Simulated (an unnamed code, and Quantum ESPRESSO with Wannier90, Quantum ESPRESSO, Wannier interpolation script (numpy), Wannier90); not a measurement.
**MnPt3: Hall conductivities by two programs**

Aim: run one cell of MnPt3 through two programs and see how far the Hall conductivities agree.

Program: unnamed code, and Quantum ESPRESSO with Wannier90. Level of theory: PBE, plane waves, spinors with spin–orbit coupling; Wannier interpolation. Results are calculated unless marked as measured.

This is a report of a sequence of runs, with most program output left out.

### Step 1. Set-up

It takes space group Pm-3m (No. 221, cubic). Conventional cell: a = 3.900 Å, b = 3.900 Å, c = 3.900 Å, α = 90.00°, β = 90.00°, γ = 90.00°. Nearest to Mn lie 12 Pt at 2.76 Å. Nearest to Pt lie 4 Mn at 2.76 Å and 8 Pt at 2.76 Å. Farther neighbours are not listed.

The cell is taken from the Crystallography Open Database. 

### Step 2. The state with spin–orbit coupling, the unnamed code

Without spin–orbit coupling the anomalous Hall conductivity of a collinear magnet vanishes, so the run uses two-component states. It also sets the energy scale for the windows of the Wannier step. With the coupling on, the direction of the moments lowers the symmetry and decides which components may be finite. A path through the zone is solved too, as a test for the model.

Starting order: parallel moments, majority spin along (0.58, 0.58, 0.58).

Contents of input.yaml:

```yaml
crystal:
  lattice:
    - [3.9, 0.0, 0.0]
    - [0.0, 3.9, 0.0]
    - [0.0, 0.0, 3.9]
  atoms:
    - { symbol: Mn, position: [0.0, 0.0, 0.0], spin: 3.5, spin_axis: [0.57735027, 0.57735027, 0.57735027] }
    - { symbol: Pt, position: [0.0, 0.5, 0.5] }
    - { symbol: Pt, position: [0.5, 0.0, 0.5] }
    - { symbol: Pt, position: [0.5, 0.5, 0.0] }
kpoints:
  mp_grid: { grid: [6, 6, 6] }
  band_path:
    path:
      - [0.0, 0.0, 0.0]
      - [0.0, 0.5, 0.0]
      - [0.5, 0.5, 0.0]
      - [0.0, 0.0, 0.0]
      - [0.5, 0.5, 0.5]
      - [0.0, 0.5, 0.0]
    npoints: 15
scf:
  occupations: { method: fermi_dirac, width: 0.05 }
  n_extra_bands: 37
  max_iter: 120
hamiltonian:
  xc: pbe
  pseudopotentials: { kind: nc_fr }
magnetization:
  noncollinear: true
  spin_orbit: true
basis:
  ecutwfc: 1040.0
output:
  write_bands: true
  eigenvalues: true
checkpoint:
  write: ck
```

Command:

```bash
> dft run input.yaml --threads 8 --pin off --max-ram 16384MiB --backend cpu --events-out ev --progress --plain --runs-dir out
```

Wall time 2.7 min (8 threads of Arm Neoverse N1, shared host); peak memory 3.3 GiB.

Numbers from this step:

```yaml
fermi_energy: 21.71 eV
magnetization: 4.127 μB
```

The run ends ferromagnetic, in the typed pattern.

The cutoff lies under the one recommended for these potentials, to save time; total energies need not be converged at it.

### Step 3. Wannier functions

The dense sums are done on a tight-binding model made from this coarse mesh. The frozen window covers the Fermi energy, where the model has to be best; the outer window reaches high to give the trial orbitals states to project on.

Trial orbitals: Mn 4s, Mn 4p, Mn 3d, Pt 6s, Pt 6p and Pt 5d (72 spinor functions). The windows are counted from the Fermi energy of the run before: outer to 41.2 eV above it, frozen to 3.0 eV.

input.yaml, the sections that differ from step 2:

```yaml
kpoints:
  mp_grid: { grid: [6, 6, 6] }
checkpoint:
  read: ck
  post_process_only: true
output:
  wannier:
    kmesh: [4, 4, 4]
    projections:
      - { species: Mn, l: s, shell: 4 }
      - { species: Mn, l: p, shell: 4 }
      - { species: Mn, l: d, shell: 3 }
      - { species: Pt, l: s, shell: 6 }
      - { species: Pt, l: p, shell: 6 }
      - { species: Pt, l: d, shell: 5 }
    seedname: w
    disentanglement:
      window: [11.71, 62.93]
      frozen_window: [11.71, 24.71]
      conv_tol: 1.0e-07
      mix: 0.5
    minimise: true
    conv_tol: 1.0e-05
    max_iter: 1500
    write_tb: true
    ahc: { kmesh: [12, 12, 12], sigma_tolerance_s_per_cm: 25.0 }
# crystal, scf, hamiltonian, magnetization, basis: as in step 2
```

Wall time 11 min (8 threads); peak memory 5.2 GiB.

Numbers from this step:

```yaml
gauge_invariant_spread: 55.36 Å²
total_spread: 69.25 Å²
line_searches_of_the_spread: 55
subspace_iterations: 168
mean_miss_of_frozen_states_between_mesh_points: 0.003279 eV
```

The run warns that some states missed the solver's threshold; the test on the path below shows whether that reached the model.

### Step 4. Sums over the zone

The Berry curvature peaks sharply where spin–orbit coupling splits states near the Fermi energy, so the sum is repeated on finer meshes, and a temperature smooths the occupation step.

A script picks the subspace from the projections, lowers the spread by a short descent, and takes spin and orbital operators from the orthonormalised projections. Pairs of states closer than 0.02 eV are damped in the spin and orbital sums (the key broadening serves the optics alone). Meshes are rounded to multiples of the Wannier mesh, and the results are averaged over the point group, which imposes its zeros and equalities. The tops of the windows are set anew from the energies on the Wannier mesh. The key l_leaves_out drops the listed p shells from the orbital operator. Vectors are given as (σ_yz, σ_zx, σ_xy). The axis is that of the majority spin, which the programs print as a positive magnetization (up less down electrons); the magnetic moment of electrons points against their spin, so papers that count along it give the other sign.

Contents of berry.in:

```
seed = w
model = projections
fermi_energy = 21.71273
temperature = 300
threads = 8
electrons = 37
moments = 2.024 2.024 2.024  0.067 0.068 0.068  0.068 0.067 0.068  0.068 0.068 0.067
meshes = 20 20 20  44 44 44  64 64 64
reduce_mesh = true
outer_window = 11.71 62.27
frozen_window = 11.71 24.71
subspace_iterations = 15
spread_steps = 150
start = atomic
l_leaves_out = 2 7 8 9  # p shells of the metals
broadening = 0.1
plane = -0.5 -0.0 -0.5  1 0 0  0 0 1
plane_points = 61
node_window = 0.2
node_mesh = 10
tight_binding_limit = true
bands_file = bands.tsv
path = 0 0 0  0 0.5 0  0.5 0.5 0  0 0 0  0.5 0.5 0.5  0 0.5 0
check_window = 1.5
```

Command:

```bash
> python berry.py berry.in
```

Elapsed: 7.5 min, on 8 threads; peak memory 0.96 GiB.

Counting electrons on the dense mesh moves the Fermi energy by -35 meV from the typed one; the mesh and smearing of the self-consistent run and the miss of the model all enter. All sums of the script use the moved value.

The model follows the run's bands within 1.5 eV of the Fermi energy to 5.4 meV r.m.s. and 29 meV at worst, inside the 50 and 400 meV that were set as limits.

On the meshes from coarse to fine the Hall conductivity along the spin axis at 300 K reads -940, -924 and -964 S/cm. The last step changes it by about 4 %.

T = 300 K, mesh [64, 64, 64]. Anomalous Hall conductivity, yz = zx = xy against shift of the Fermi energy, zero at the neutral filling:

```tsv
shift of the Fermi energy (eV)	anomalous Hall conductivity, yz = zx = xy (S/cm)
-1.50	472
-1.40	483
-1.35	506
-1.25	70.6
-1.20	-100
-1.10	-254
-1.00	-234
-0.95	-250
-0.85	-429
-0.75	-777
-0.70	-746
-0.60	-464
-0.55	-513
-0.45	-769
-0.35	-1076
-0.30	-1135
-0.20	-1034
-0.10	-787
-0.05	-649
0.00	-557
0.05	-491
0.10	-409
0.20	-415
0.30	-452
0.35	-422
0.45	-305
0.55	-197
0.60	-168
0.70	-187
0.75	-206
0.85	-231
0.95	-211
1.00	-189
1.10	-159
1.20	-154
1.25	-122
1.35	-18.9
1.40	-55.4
1.50	33.1
```

### Step 5. Self-consistent run, Quantum ESPRESSO

The second program starts from the same cell and the same pattern of moments (typed as fractions of the valence charge, somewhat larger).

Starting order: parallel moments, majority spin along (0.58, 0.58, 0.58).

Contents of scf.in:

```
&control
  calculation = 'scf', prefix = 'w', outdir = './tmp', pseudo_dir = './pseudo'
/
&system
  ibrav = 0, nat = 4, ntyp = 2
  ecutwfc = 82
  occupations = 'smearing', smearing = 'fd', degauss = 0.003675
  nbnd = 107
  noncolin = .true., lspinorb = .true.
  starting_magnetization(1) = 0.350, angle1(1) = 54.7356, angle2(1) = 45.0000
/
&electrons
  conv_thr = 1e-09, mixing_beta = 0.4, mixing_mode = 'plain', electron_maxstep = 100
/
CELL_PARAMETERS angstrom
 3.90000000 0.00000000 0.00000000
 0.00000000 3.90000000 0.00000000
 0.00000000 0.00000000 3.90000000
ATOMIC_SPECIES
 Mn 1.0 Mn.upf
 Pt 1.0 Pt.upf
ATOMIC_POSITIONS crystal
 Mn 0.00000000 0.00000000 0.00000000
 Pt 0.00000000 0.50000000 0.50000000
 Pt 0.50000000 0.00000000 0.50000000
 Pt 0.50000000 0.50000000 0.00000000
K_POINTS automatic
 6 6 6 0 0 0
```

Command:

```bash
> OMP_NUM_THREADS=1 mpirun -n 8 pw.x -nk 8 -in scf.in > scf.out
```

This step gave:

```yaml
fermi_energy: 21.71 eV
magnetization: 2.38, 2.38, 2.38 μB
absolute_magnetization: 4.38 μB
```

The run ends ferromagnetic, in the typed pattern.

### Step 6. States on the Wannier mesh

This interface needs every point of a uniform mesh, without symmetry, and many empty states for the outer window.

Contents of nscf.in:

```
&control
  calculation = 'nscf', prefix = 'w', outdir = './tmp', pseudo_dir = './pseudo', verbosity = 'low'
/
&system
  ibrav = 0, nat = 4, ntyp = 2
  ecutwfc = 82
  occupations = 'smearing', smearing = 'fd', degauss = 0.003675
  nbnd = 178
  noncolin = .true., lspinorb = .true.
  starting_magnetization(1) = 0.350, angle1(1) = 54.7356, angle2(1) = 45.0000
  nosym = .true., noinv = .true.
/
&electrons
  conv_thr = 1e-09, mixing_beta = 0.4, mixing_mode = 'plain', electron_maxstep = 100, diago_full_acc = .true.
/
CELL_PARAMETERS angstrom
 3.90000000 0.00000000 0.00000000
 0.00000000 3.90000000 0.00000000
 0.00000000 0.00000000 3.90000000
ATOMIC_SPECIES
 Mn 1.0 Mn.upf
 Pt 1.0 Pt.upf
ATOMIC_POSITIONS crystal
 Mn 0.00000000 0.00000000 0.00000000
 Pt 0.00000000 0.50000000 0.50000000
 Pt 0.50000000 0.00000000 0.50000000
 Pt 0.50000000 0.50000000 0.00000000
K_POINTS crystal
64
 0.0000000000 0.0000000000 0.0000000000 0.01562500
 0.0000000000 0.0000000000 0.2500000000 0.01562500
 0.0000000000 0.0000000000 0.5000000000 0.01562500
 ... (the rest of the uniform mesh)
```

Command:

```bash
> OMP_NUM_THREADS=1 mpirun -n 8 pw.x -nk 8 -in nscf.in > nscf.out
```

### Step 7. Overlaps, projections and spin matrices

Overlaps between neighbouring points give spreads and the position operator; the spin matrices serve the spin current.

Contents of pw2wan.in:

```
&inputpp
  outdir = './tmp', prefix = 'w', seedname = 'w'
  write_mmn = .true., write_amn = .true., write_spn = .true., spn_formatted = .true.
/
```

Command:

```bash
> OMP_NUM_THREADS=1 mpirun -n 8 pw2wannier90.x -in pw2wan.in > pw2wannier90.out
```

### Step 8. Wannier90

Wannier90 first disentangles the subspace, then fixes the gauge.

Contents of w.win:

```
num_wann = 72
num_bands = 146
exclude_bands = 1-32
dis_win_max = 64.56
dis_froz_max = 24.71
dis_num_iter = 200
dis_conv_tol = 1e-7
dis_mix_ratio = 0.8
num_iter = 200
conv_tol = 1e-6
conv_window = 4
num_print_cycles = 50
guiding_centres = true
spinors = true
spn_formatted = true
write_u_matrices = true
begin projections
f=0.000000,0.000000,0.000000:s;p;d
f=0.000000,0.500000,0.500000:s;p;d
f=0.500000,0.000000,0.500000:s;p;d
f=0.500000,0.500000,0.000000:s;p;d
end projections
begin unit_cell_cart
ang
 3.90000000 0.00000000 0.00000000
 0.00000000 3.90000000 0.00000000
 0.00000000 0.00000000 3.90000000
end unit_cell_cart
begin atoms_frac
Mn 0.00000000 0.00000000 0.00000000
Pt 0.00000000 0.50000000 0.50000000
Pt 0.50000000 0.00000000 0.50000000
Pt 0.50000000 0.50000000 0.00000000
end atoms_frac
mp_grid = 4 4 4
begin kpoints
 0.0000000000 0.0000000000 0.0000000000
 0.0000000000 0.0000000000 0.2500000000
 0.0000000000 0.0000000000 0.5000000000
 ... (the rest of the uniform mesh)
end kpoints
```

Command:

```bash
> OMP_NUM_THREADS=1 mpirun -n 8 wannier90.x w > wannier90.out
```

This step gave:

| Quantity | Value |
| --- | --- |
| gauge-invariant spread | 53.59 Å² |
| diagonal spread | 9.83e-4 Å² |
| off-diagonal spread | 12.90 Å² |
| total spread | 66.49 Å² |

Interpolated by postw90 (geninterp) along a path through the zone, the model misses the run's bands near the Fermi energy by 6.7 meV r.m.s. (36 meV at most).

### Step 9. Interpolation on dense meshes

The same sums are made on Wannier90's model.

A script takes Wannier90's subspace and gauge as they are, with no iterations of its own, and reads the exact spin matrices. Pairs of states closer than 0.02 eV are damped in the spin and orbital sums (the key broadening serves the optics alone). Meshes are rounded to multiples of the Wannier mesh, and the results are averaged over the point group, which imposes its zeros and equalities. The key l_leaves_out drops the listed p shells from the orbital operator. Vectors are given as (σ_yz, σ_zx, σ_xy). The axis is that of the majority spin, which the programs print as a positive magnetization (up less down electrons); the magnetic moment of electrons points against their spin, so papers that count along it give the other sign.

Contents of berry.in:

```
seed = w
model = wannier90
reduce_mesh = true
fermi_energy = 21.71363
temperature = 300
threads = 8
electrons = 37
moments = 2.178 2.178 2.178  0.064 0.066 0.066  0.066 0.064 0.066  0.066 0.066 0.064
meshes = 20 20 20  44 44 44  64 64 64
outer_window = 11.66 64.56
frozen_window = 11.66 24.71
l_leaves_out = 2 5 8 11  # p shells of the metals
broadening = 0.1
plane = -0.5 -0.0 -0.5  1 0 0  0 0 1
plane_points = 61
node_window = 0.2
node_mesh = 10
```

Command:

```bash
> python berry.py berry.in
```

Run time: 5.2 min. Hardware: 8 threads; peak memory 0.99 GiB; 27 min of CPU time.

Counting electrons on the dense mesh moves the Fermi energy by -34 meV from the typed one; the mesh and smearing of the self-consistent run and the miss of the model all enter. All sums of the script use the moved value.

The model follows the run's bands within 1.5 eV of the Fermi energy to 6.7 meV r.m.s. and 36 meV at worst, inside the 50 and 400 meV that were set as limits.

On the meshes from coarse to fine the Hall conductivity along the spin axis at 300 K reads -946, -937 and -967 S/cm. The last step changes it by about 3 %.

### Step 10. Side by side

Potentials: norm-conserving in the unnamed code, norm-conserving in Quantum ESPRESSO (the same PseudoDojo files). Cutoffs 1040 and 1115.7 eV, self-consistent meshes 6×6×6 and 6×6×6, smearing 0.05 and 0.05 eV.

```tsv
quantity	unnamed code	Quantum ESPRESSO
Hall conductivity along the spin axis (S/cm)	-964	-967
miss along the path near the Fermi energy, r.m.s. (eV)	0.005395	0.0067
```

The runs together, line yz. Anomalous Hall conductivity, yz against shift of the Fermi energy, zero at the neutral filling:

```tsv
shift of the Fermi energy (eV)	unnamed code (S/cm)	Quantum ESPRESSO (S/cm)
-1.50	472	474
-1.35	506	512
-1.20	-100	-62.1
-1.05	-250	-212
-0.95	-250	-211
-0.80	-620	-602
-0.65	-588	-598
-0.50	-642	-652
-0.35	-1076	-1243
-0.20	-1034	-1029
-0.05	-649	-646
0.00	-557	-558
0.05	-491	-493
0.20	-415	-425
0.35	-422	-427
0.50	-246	-252
0.65	-174	-179
0.80	-222	-220
0.95	-211	-205
1.05	-169	-170
1.20	-154	-166
1.35	-18.9	-54.5
1.50	33.1	15.9
```

### Step 11. A check by hand

The volume an atom is 14.83 Å³, and its cube root, d = 2.46 Å, serves as a length scale. One conductance quantum over that length gives (e²/h)/d = 3.874×10⁻⁵ S / 2.46×10⁻⁸ cm = 1575 S/cm. The computed -967 S/cm is -0.61 of that. For a sample with a resistivity of 50 μΩ cm (σ = 2×10⁴ S/cm, a value assumed for the example) the Hall angle would be -967/20000 = -4.8 %.

### Step 12. Results

```yaml
hall_conductivity_along_the_spin_axis_dft: -964 S/cm
hall_conductivity_along_the_spin_axis_quantum_espresso: -967 S/cm
```

In words: The Hall conductivities, -964 and -967, differ by 0.31 % of the larger, which lies inside the last mesh step of the sums (40), so no difference between the programs is shown. A shift of the Fermi energy by ±0.1 eV moves the largest component of the unnamed-code model between -787 and -409 S/cm, so doping, disorder or another functional can change it much. Leaving out the off-diagonal position elements (the tight-binding limit) moves the Hall vector by 0.050 %. The Nernst value follows the slope of the Hall curve: the Mott formula on that slope gives -2.0 A/(m K) against -1.9 from the full integral. Over the scan the two curves (yz) lie furthest apart at a shift of -0.35 eV (-1076 against -1243), which is 13 % of the larger curve's peak. Both models are summed by one script on like meshes, so this tests the states and the Wannier functions, not the sum. The spin operators differ too: projected for the unnamed code, exact for Quantum ESPRESSO. postw90, at 0 K, on coarse meshes and at the typed Fermi energy (+34 meV from the one used above), gives a Hall vector of (-700, -689, -724) S/cm on 16×16×16; sums at 0 K on such meshes scatter, so these are rough checks. The self-consistent runs give net moments of 4.13 and 4.12 μB a cell. No headline spin Hall value is taken, since the listed components don't have their spin along these moments. Only the intrinsic part is computed; wherever there are carriers, scattering adds side-jump and skew parts of either sign. The typed magnetic state was kept; it was not shown to be the lowest, and a real sample may order otherwise.

[Logs and program files are shortened in this print: banners, set-up blocks, solver, clock and traceback lines can be left out without a mark of their own.]

[Logs are printed without paths, hosts, clocks, repeated set-up lines and the standing remarks that a program may print on its own settings, such as how far it seeks lower states.]

[Hosts, paths, dates, database ids (printed as entryN), source tags and the programs' standing remarks are cut or masked in the printed files.]

[Where a cell is said to come from a database of computed structures, the database is the Materials Project.]

[Lattice constants of own cells that a recipe calls measured were typed without a cited source.]

[This study's Quantum ESPRESSO runs used version 7.5.]
